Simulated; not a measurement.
# The self-interstitial Hf_i (6-fold void) in HfO2 (P2_1/c) at charge 0

Wanted: the geometry of Hf_i (6-fold void) at charge 0 in HfO2 (P2_1/c), and the states that it brings. We take a cell of 96 host atoms with 1 Hf put in.

Calculated with an electronic-structure code; plane-wave PAW DFT, r2SCAN; relaxation and single points of a defect supercell.

## (1) Starting point

The cell holds 97 atoms: 33 Hf and 64 O. Cell: a = 10.229 Å, b = 10.363 Å, c = 10.593 Å, α = 90.0°, β = 99.5°, γ = 90.0°. It derives from HfO2 (space group P2_1/c). Nearest the centre at fractional (0.460, 0.238, 0.001): Hf97 at 0.00 Å, O57 at 1.99 Å, Hf3 at 1.99 Å, O10 at 2.02 Å, O72 at 2.02 Å, O23 at 2.09 Å, O7 at 2.22 Å, Hf61 at 2.59 Å.

Known beforehand: the electronic dielectric constant, principal values (4.69, 5.07, 5.10), and the static one, principal values (14.94, 18.84, 20.97), from a response run on this crystal (DFPT, PBEsol) at that run's own cell.

The cell's shortest repeat is 10.2 Å.

## (2) Relaxing the atoms, r2SCAN

Each atom starts 0.05 Å or so off its site in a random direction. Forces are taken at one point at (¼, ¼, ¼).

The input, q0.relax/input.yaml:

```yaml
crystal:
  lattice:
    - [5.1147261, 0.0, 0.00439019]
    - [0.0, 5.18131446, 0.0]
    - [-0.87521973, 0.0, 5.22383692]
  atoms:
    - { symbol: Hf, position: [0.27617736, 0.45817268, 0.70826145] }
    - { symbol: Hf, position: [0.72382264, 0.95817268, 0.79173855] }
    - { symbol: Hf, position: [0.72382264, 0.54182732, 0.29173855] }
    - { symbol: Hf, position: [0.27617736, 0.04182732, 0.20826145] }
    - { symbol: O, position: [0.44799702, 0.74237159, 0.97842199] }
    - { symbol: O, position: [0.55200298, 0.24237159, 0.52157801] }
    - { symbol: O, position: [0.55200298, 0.25762841, 0.02157801] }
    - { symbol: O, position: [0.44799702, 0.75762841, 0.47842199] }
    - { symbol: O, position: [0.06994267, 0.3334755, 0.34426316] }
    - { symbol: O, position: [0.93005733, 0.8334755, 0.15573684] }
    - { symbol: O, position: [0.93005733, 0.6665245, 0.65573684] }
    - { symbol: O, position: [0.06994267, 0.1665245, 0.84426316] }
  supercell: [2, 2, 2]
  defects:
    - { interstitial: { symbol: Hf, position: [0.460359, 0.238119, 0.001468] } }
basis:
  ecutwfc: 500
  xc_grid: 2
hamiltonian:
  xc: r2scan
  pseudopotentials: { kind: paw, paw: { folder: soft_1 } }
kpoints:
  mp_grid: { grid: [1, 1, 1], shift: [0.25, 0.25, 0.25] }
scf:
  occupations: { method: fixed }
  max_iter: 80
output:
  forces: true
  charged_corrections:
    epsilon: [[5.04, 0.0, 0.14], [0.0, 5.07, 0.0], [0.14, 0.0, 4.75]]
    static_epsilon: [[20.65, 0.0, 1.35], [0.0, 18.84, 0.0], [1.35, 0.0, 15.26]]
relax:
  f_tol: 0.02
  max_steps: 80
  random_displacement: { amplitude: 0.05, seed: 6160 }
checkpoint:
  write: "../q0.relax.run"
  compress: false
  write_wavefunctions: true
  write_every: 100000
```

Launch:

```
$ dft run input.yaml --threads 5 --pin off --max-ram 37683MiB --backend cuda --events-out ev --progress --plain --runs-dir out
```

Numbers of over 12 decimals in the logs are rounded to 6 here.

Output:

```text
[... repeated set-up lines and file paths are left out, and long positions are rounded to six places ...]
Engine: dft, x86_64-unknown-linux-gnu
Pseudopotentials: kind: paw
Pseudopotential: Hf, paw, valence charge 26, recommended cutoff 500 eV (meta_gga), soft_1/Hf.paw
Pseudopotential: O, paw, valence charge 6, recommended cutoff 500 eV (meta_gga), soft_1/O.paw
Functional definition: r2SCAN
  parameter k0 = 0.174
  parameter k1 = 0.065
  parameter a1 = 4.9479
  exchange = r2scan_x(k0 = k0, k1 = k1, a1 = a1)
  correlation = r2scan_c
device memory: the entry about to start is reckoned to put 7.4 GiB on a device that reports 78.6 GiB free
GPU FFT provider: cuFFT
GPU libraries: cuBLAS 13.8.2, cuFFT 12.4.0, cuSOLVER 12.3.4
Crystal: 97 atoms, lattice volume = 1107.655 Å³
Basis set: ecut = 500 eV, 28081 PW (Γ), exchange–correlation on 150×160×160 points (8 copies of the dense FFT grid, shifted against one another)
Bands: 746, of which v1, the nominal top of the filled ones, is band 621 counted from 1 (620 counted from 0)
Symmetry: 1 space group operations
k-points: 1
Non-local potential: Hf, projectors of the file, l = 0: 3, l = 1: 2, l = 2: 2, l = 3: 3
Non-local potential: O, projectors of the file, l = 0: 2, l = 1: 2, l = 2: 1
PAW form: soft (Blöchl's): semilocal exchange-correlation on the pseudo side does not see the compensation charge
PAW frozen core: Hf, regenerated for the run's functional (the file was generated under x = pbe(κ = 0.804, μ = 0.219515), c = pbe(β = 0.066725))
PAW frozen core: O, regenerated for the run's functional (the file was generated under x = pbe(κ = 0.804, μ = 0.219515), c = pbe(β = 0.066725))
PAW one-centre angular grid: Hf, 974 points (default); XC on 224 Gauss nodes
PAW one-centre angular grid: O, 302 points (default); XC on 160 Gauss nodes
Initial density: superposition of atomic densities (chi_scale 0.1, normalization cell, long waves kept (reshape's long-wave potential 0.55 eV rms))
Initial wavefunctions: pseudopotential atomic-orbital guess
GPU buffer pool allocated for 480000 grid points (all kernels)
GPU transforms: local potential: pruned to the plane-wave sphere, on 75×75×80; band sums: pruned to the plane-wave sphere, on 75×80×80
Functional: x = r2scan, c = r2scan; τ floored in thin density (d = 2e-4 eV/Å³)
SCF iter   1: F=—  HF=-555817.093622 eV  |F-HF|=—  |Δ(HF+E_count)|=         —  Δρ=1.04e-1  dr2=2.30e2  dr2_τ=9.74e0  ethr=3.10e-3  ⟨swp⟩=4.0  Hψ=2611  notcnv=0  defer=123
preconditioner: auto → Resta (q_TF=auto, 2.781 Å⁻¹)  ε∞=4.7  [insulator: Δε(μ)=0.134 eV  Ē_g=19.969 eV  n_scr=414 (ndim 8)  ℏωp=38.2 eV  f_vac=0.010  ε∞_Penn≈4.7]
SCF iter   2: F=—  HF=-555791.817177 eV  |F-HF|=—  |Δ(HF+E_count)|=    2.53e1  Δρ=4.99e-2  dr2=2.71e1  dr2_τ=6.26e0  ethr=3.10e-3  ⟨swp⟩=3.0  Hψ=1673  notcnv=0  defer=118
SCF iter   3: F=—  HF=-555789.376872 eV  |F-HF|=—  |Δ(HF+E_count)|=    2.44e0  Δρ=2.93e-2  dr2=9.44e0  dr2_τ=7.34e-1  ethr=2.18e-3  ⟨swp⟩=3.0  Hψ=1847  notcnv=0  defer=123
SCF iter   4: F=—  HF=-555788.653315 eV  |F-HF|=—  |Δ(HF+E_count)|=   7.24e-1  Δρ=1.19e-2  dr2=1.53e0  dr2_τ=1.51e-1  ethr=7.60e-4  ⟨swp⟩=3.0  Hψ=1625  notcnv=0  defer=123
SCF iter   5: F=—  HF=-555788.596623 eV  |F-HF|=—  |Δ(HF+E_count)|=   5.67e-2  Δρ=5.29e-3  dr2=3.28e-1  dr2_τ=4.35e-2  ethr=1.23e-4  ⟨swp⟩=4.0  Hψ=1478  notcnv=0  defer=123
SCF iter   6: F=—  HF=-555788.630272 eV  |F-HF|=—  |Δ(HF+E_count)|=   3.36e-2  Δρ=2.25e-3  dr2=5.36e-2  dr2_τ=5.82e-3  ethr=2.64e-5  ⟨swp⟩=4.0  Hψ=1227  notcnv=0  defer=123
SCF iter   7: F=—  HF=-555788.612875 eV  |F-HF|=—  |Δ(HF+E_count)|=   1.74e-2  Δρ=1.00e-3  dr2=1.22e-2  dr2_τ=1.37e-3  ethr=4.32e-6  ⟨swp⟩=2.0  Hψ=1451  notcnv=0  defer=123
SCF iter   8: F=—  HF=-555788.614046 eV  |F-HF|=—  |Δ(HF+E_count)|=   1.17e-3  Δρ=3.91e-4  dr2=1.90e-3  dr2_τ=1.50e-4  ethr=9.79e-7  ⟨swp⟩=3.0  Hψ=1464  notcnv=0  defer=123
SCF iter   9: F=—  HF=-555788.616127 eV  |F-HF|=—  |Δ(HF+E_count)|=   2.08e-3  Δρ=2.24e-4  dr2=7.08e-4  dr2_τ=8.09e-5  ethr=1.53e-7  ⟨swp⟩=3.0  Hψ=1840  notcnv=0  defer=123
SCF iter  10: F=—  HF=-555788.615817 eV  |F-HF|=—  |Δ(HF+E_count)|=   3.10e-4  Δρ=8.27e-5  dr2=7.89e-5  dr2_τ=7.75e-6  ethr=5.70e-8  ⟨swp⟩=3.0  Hψ=1434  notcnv=0  defer=123
SCF iter  11: F=—  HF=-555788.615809 eV  |F-HF|=—  |Δ(HF+E_count)|=   7.95e-6  Δρ=3.35e-5  dr2=1.11e-5  dr2_τ=9.58e-7  ethr=6.35e-9  ⟨swp⟩=3.0  Hψ=1461  notcnv=0  defer=123
SCF iter  12: F=-555788.615813 eV  HF=-555788.615816 eV  |F-HF|=2.55e-6  |Δ(HF+E_count)|=   6.61e-6  Δρ=1.81e-5  dr2=3.03e-6  dr2_τ=3.71e-7  ethr=8.05e-10  ⟨swp⟩=5.0  Hψ=3008  notcnv=0
SCF 1 converged in 12 iterations: F = -555788.615813 eV  dr2 = 3.03e-6
  greatest PAW one-centre occupation: 0.999 electrons in one spin orbital (limit 2), on the Hf atom at site 15 (counted from 0), in its partial waves of l = 3
relax step   1: F+E_penalty+E_count = -555788.61581317 eV  Δ(F+E_penalty+E_count) = +0.000e0 eV  max|allowed force component| = 1.572e1 eV/Å  Δτ_max = 0.0000 Å  (12 SCF iters, dr2 threshold 1.00e-5 eV, accepted)
[... the SCF cycles and remarks between the steps are left out from here to the last step ...]
relax step   2: F+E_penalty+E_count = -555794.64215967 eV  Δ(F+E_penalty+E_count) = -6.026e0 eV  max|allowed force component| = 3.656e0 eV/Å  Δτ_max = 0.1994 Å  (7 SCF iters, dr2 threshold 1.00e-4 eV, accepted)
relax step   3: F+E_penalty+E_count = -555796.70260268 eV  Δ(F+E_penalty+E_count) = -2.060e0 eV  max|allowed force component| = 1.554e0 eV/Å  Δτ_max = 0.2000 Å  (7 SCF iters, dr2 threshold 1.00e-4 eV, accepted)
relax step   4: F+E_penalty+E_count = -555797.10647894 eV  Δ(F+E_penalty+E_count) = -4.039e-1 eV  max|allowed force component| = 7.449e-1 eV/Å  Δτ_max = 0.2000 Å  (8 SCF iters, dr2 threshold 1.00e-4 eV, accepted)
relax step   5: F+E_penalty+E_count = -555797.10477248 eV  Δ(F+E_penalty+E_count) = +1.706e-3 eV  max|allowed force component| = 9.655e-1 eV/Å  Δτ_max = 0.2000 Å  (7 SCF iters, dr2 threshold 1.00e-4 eV, rejected (line search))
relax step   6: F+E_penalty+E_count = -555797.24980018 eV  Δ(F+E_penalty+E_count) = -1.433e-1 eV  max|allowed force component| = 1.577e-1 eV/Å  Δτ_max = 0.0609 Å  (11 SCF iters, accepted)
relax step   7: F+E_penalty+E_count = -555797.25632398 eV  Δ(F+E_penalty+E_count) = -6.524e-3 eV  max|allowed force component| = 1.768e-1 eV/Å  Δτ_max = 0.0399 Å  (8 SCF iters, dr2 threshold 1.55e-6 eV, accepted)
relax step   8: F+E_penalty+E_count = -555797.26573169 eV  Δ(F+E_penalty+E_count) = -9.408e-3 eV  max|allowed force component| = 4.417e-2 eV/Å  Δτ_max = 0.0207 Å  (7 SCF iters, dr2 threshold 1.95e-6 eV, accepted)
relax step   9: F+E_penalty+E_count = -555797.26674659 eV  Δ(F+E_penalty+E_count) = -1.015e-3 eV  max|allowed force component| = 2.534e-2 eV/Å  Δτ_max = 0.0116 Å  (8 SCF iters, accepted)
SCF iter   1: F=—  HF=-555797.258661 eV  |F-HF|=—  |Δ(HF+E_count)|=         —  Δρ=2.78e-4  dr2=6.92e-4  dr2_τ=6.19e-3  ethr=1.60e-6  ⟨swp⟩=4.0  Hψ=1570  notcnv=0  defer=123
SCF iter   2: F=—  HF=-555797.259543 eV  |F-HF|=—  |Δ(HF+E_count)|=   8.82e-4  Δρ=1.37e-4  dr2=1.15e-4  dr2_τ=1.25e-5  ethr=5.57e-8  ⟨swp⟩=2.0  Hψ=1447  notcnv=0  defer=122
SCF iter   3: F=—  HF=-555797.266954 eV  |F-HF|=—  |Δ(HF+E_count)|=   7.41e-3  Δρ=4.79e-5  dr2=1.75e-5  dr2_τ=1.96e-6  ethr=9.25e-9  ⟨swp⟩=2.0  Hψ=1224  notcnv=0  defer=121
SCF iter   4: F=—  HF=-555797.266957 eV  |F-HF|=—  |Δ(HF+E_count)|=   2.98e-6  Δρ=1.95e-5  dr2=3.20e-6  dr2_τ=3.17e-7  ethr=1.41e-9  ⟨swp⟩=2.0  Hψ=1223  notcnv=0  defer=121
SCF iter   5: F=—  HF=-555797.266957 eV  |F-HF|=—  |Δ(HF+E_count)|=   1.38e-7  Δρ=6.31e-6  dr2=4.08e-7  dr2_τ=5.41e-8  ethr=2.58e-10  ⟨swp⟩=3.0  Hψ=1274  notcnv=0  defer=121
SCF iter   6: F=-555797.266957 eV  HF=-555797.266957 eV  |F-HF|=2.22e-8  |Δ(HF+E_count)|=   1.77e-7  Δρ=2.97e-6  dr2=6.98e-8  dr2_τ=5.39e-9  ethr=8.05e-12  ⟨swp⟩=5.0  Hψ=3211  notcnv=0
SCF 10 converged in 6 iterations: F = -555797.266957 eV  dr2 = 6.98e-8
relax step  10: F+E_penalty+E_count = -555797.26695675 eV  Δ(F+E_penalty+E_count) = -2.102e-4 eV  max|allowed force component| = 1.269e-2 eV/Å  Δτ_max = 0.0045 Å  (6 SCF iters, accepted)
NSCF: frozen V_eff on 1 k-points
the band table was solved once a step of the walk had ended and its energy, with any forces and stress, was formed, with the checks that follow a solve (3089 applications of the Hamiltonian). They found nothing against the state; [...]
iter 1 solved again at ethr=5.63e-12 eV; its pass at ethr=3.10e-3 eV (dr2=6.99e-8 eV) is discarded
SCF iter   1: F=—  HF=-555797.266957 eV  |F-HF|=—  |Δ(HF+E_count)|=         —  Δρ=2.97e-6  dr2=6.98e-8  dr2_τ=5.39e-9  ethr=5.63e-12  ⟨swp⟩=2.0  Hψ=2690  notcnv=0
SCF iter   2: F=-555797.266957 eV  HF=-555797.266957 eV  |F-HF|=1.13e-8  |Δ(HF+E_count)|=   2.07e-8  Δρ=1.95e-6  dr2=3.30e-8  dr2_τ=1.51e-9  ethr=5.62e-12  ⟨swp⟩=4.0  Hψ=2581  notcnv=0
SCF 11 converged in 2 iterations: F = -555797.266957 eV  dr2 = 3.30e-8
NSCF: frozen V_eff on 1 k-points
the band table was solved once a step of the walk had ended and its energy, with any forces and stress, was formed, with the checks that follow a solve (2304 applications of the Hamiltonian). They found nothing against the state; [...]
SCF converged after 2 iterations
Free energy (F): -555797.266957 eV
Harris-Foulkes:  -555797.266957 eV  (|F-HF|=1.13e-8)
Internal energy: -555797.266957 eV  (E = F + TS)
E sigma→0 (E₀):  -555797.266957 eV
Fermi energy:    16.516677 eV
--- Per-component energies (eV) ---
  E_band       = -1781.911724
  E_kinetic    = 24310.883178
  E_local      = -242089.074029  (includes V_loc(G=0)·N_el)
  E_nonlocal   = 5327.007885
  E_hartree    = 115388.196225
  E_xc         = -12893.404281
  E_vxc        = -15840.786158  (∫ρ·V_xc dr)
  E_paw        = -265428.126274  (= ΣΔE_a)
  E_vpaw       = -5140.890868  (= ΣTr[D̂ρ^β])
  E_aug_tail   = 0.020535  (compensation charges beyond the density's cutoff)
  E_vtau       = 874.536989  (kinetic-family band-sum trace: ∫τ·v_τ [+ j·A + Jᵃ·Aᵃ] dr)
  E_ewald      = -180421.337250
  E_core_change = 8.567054  (= ΣΔE_core)
  E_smearing   = -0.000000  (= −TS)
  E_closure    = 0.000000  (closes the sum)
  Σ components = -555797.266957   (vs F -555797.266957, Δ=0.00e0)
--- Forces (eV/Å), atoms counted from 1 ---
  atom   1  Hf     0.00014549    -0.00142590     0.00068673
  atom   2  Hf    -0.00265987     0.00125479     0.00083874
  atom   3  Hf    -0.00574871    -0.00771861     0.00933728
  [... 3 atoms left out ...]
  atom   7  O      0.00186968     0.00728421    -0.00066836
  [... 2 atoms left out ...]
  atom  10  O     -0.00311870     0.00747734    -0.00839729
  [... 3 atoms left out ...]
  atom  14  Hf     0.00679919     0.00147462    -0.00115364
  [... 2 atoms left out ...]
  atom  17  O      0.00506253     0.00039958    -0.00632046
  [... 5 atoms left out ...]
  atom  23  O     -0.00478158    -0.00056958     0.00311988
  [... 33 atoms left out ...]
  atom  57  O      0.00306412    -0.00461306    -0.00018402
  [... 3 atoms left out ...]
  atom  61  Hf    -0.00480130     0.01273458    -0.00176994
  [... 10 atoms left out ...]
  atom  72  O      0.00102313     0.00192555     0.00386223
  [... 24 atoms left out ...]
  atom  97  Hf     0.00996528     0.00278861    -0.00012296
  max |Σ_I F_I| component: 1.19e-3 eV/Å
--- Band table (eV) ---
  k-point 0: bands = ["-49.0108", "-49.0103", "-49.0091", "-49.0085", [... 738 left out ...] "22.3050", "22.4053", "22.4886", "22.5035"]
--- Relaxed structure (10 steps of the walk, 9 accepted, 0 SCFs on fresh bases) ---
  F+E_penalty+E_count = -555797.26695675 eV   max|allowed force component| = 1.269e-2 eV/Å
  atoms:
    - { symbol: Hf, position: [0.131439, 0.229852, 0.359316] }
    - { symbol: Hf, position: [0.359705, 0.483222, 0.399932] }
    - { symbol: Hf, position: [0.342508, 0.273556, 0.166178] }
    [... 3 atoms left out ...]
    - { symbol: O, position: [0.291143, 0.130659, 0.011561] }
    [... 2 atoms left out ...]
    - { symbol: O, position: [0.458575, 0.427090, 0.091905] }
    [... 3 atoms left out ...]
    - { symbol: Hf, position: [0.356401, 0.479742, 0.902331] }
    [... 2 atoms left out ...]
    - { symbol: O, position: [0.207732, 0.374308, 0.999973] }
    [... 5 atoms left out ...]
    - { symbol: O, position: [0.479199, 0.341497, 0.818051] }
    [... 33 atoms left out ...]
    - { symbol: O, position: [0.521025, 0.158563, 0.181912] }
    [... 3 atoms left out ...]
    - { symbol: Hf, position: [0.656949, 0.225593, 0.834464] }
    [... 10 atoms left out ...]
    - { symbol: O, position: [0.541347, 0.070911, 0.908308] }
    [... 24 atoms left out ...]
    - { symbol: Hf, position: [0.498485, 0.249111, -0.000642] }
```

Run time: 21 s. Hardware: 1 × NVIDIA H100 80GB HBM3 with 5 threads of AMD EPYC 7R13 (Zen 3), shared host; peak memory 2.8 GiB.

The steps of the relaxation:

| step | energy less that of the first step (eV) | largest force component (eV/Å) |
| --- | --- | --- |
| 1 | 0.0000 | 15.7195 |
| 2 | -6.0263 | 3.6557 |
| 3 | -8.0868 | 1.5537 |
| 4 | -8.4907 | 0.7449 |
| 5 | -8.4890 | 0.9655 |
| 6 | -8.6340 | 0.1577 |
| 7 | -8.6405 | 0.1768 |
| 8 | -8.6499 | 0.0442 |
| 9 | -8.6509 | 0.0253 |
| 10 | -8.6511 | 0.0127 |

Relaxation step 5 was tried and not accepted.

The atoms that moved most (Å, from the sites as typed, ahead of the random displacement, the mean shift of all atoms taken out):

| atom | dx | dy | dz | length |
| --- | --- | --- | --- | --- |
| Hf97 | 0.392 | 0.117 | -0.025 | 0.410 |
| Hf3 | -0.236 | 0.031 | 0.209 | 0.316 |
| Hf61 | 0.226 | -0.033 | -0.209 | 0.309 |
| O8 | -0.162 | 0.100 | 0.127 | 0.229 |
| O66 | 0.154 | -0.102 | -0.125 | 0.223 |
| O17 | -0.187 | 0.036 | 0.109 | 0.219 |
| O72 | 0.088 | -0.125 | -0.148 | 0.212 |
| O23 | 0.161 | 0.089 | -0.106 | 0.212 |

The largest force component ends at 0.0127 eV/Å, within the tolerance of 0.02 eV/Å. The energy fell by 8.65 eV, counted from the randomly displaced start.

Neighbours of Hf97 at the end:

| atom | distance (Å) |
| --- | --- |
| O23 | 2.126 |
| O57 | 2.128 |
| O10 | 2.159 |
| O72 | 2.161 |
| O7 | 2.472 |
| O65 | 2.495 |
| Hf3 | 2.581 |
| Hf61 | 2.582 |

[end of part 1 of 2]

[Logs are printed without paths, hosts, clocks, repeated set-up lines and the standing remarks that a program may print on its own settings, such as how far it seeks lower states.]

[Hosts, paths, dates, database ids (printed as entryN), source tags and the programs' standing remarks are cut or masked in the printed files.]

[A defect's name tells the site on which it was built; relaxed atoms can leave that site.]

[For some hosts the program warned that the k-mesh of the response run may be too coarse for force constants and the static dielectric constant; such warnings are not shown here.]
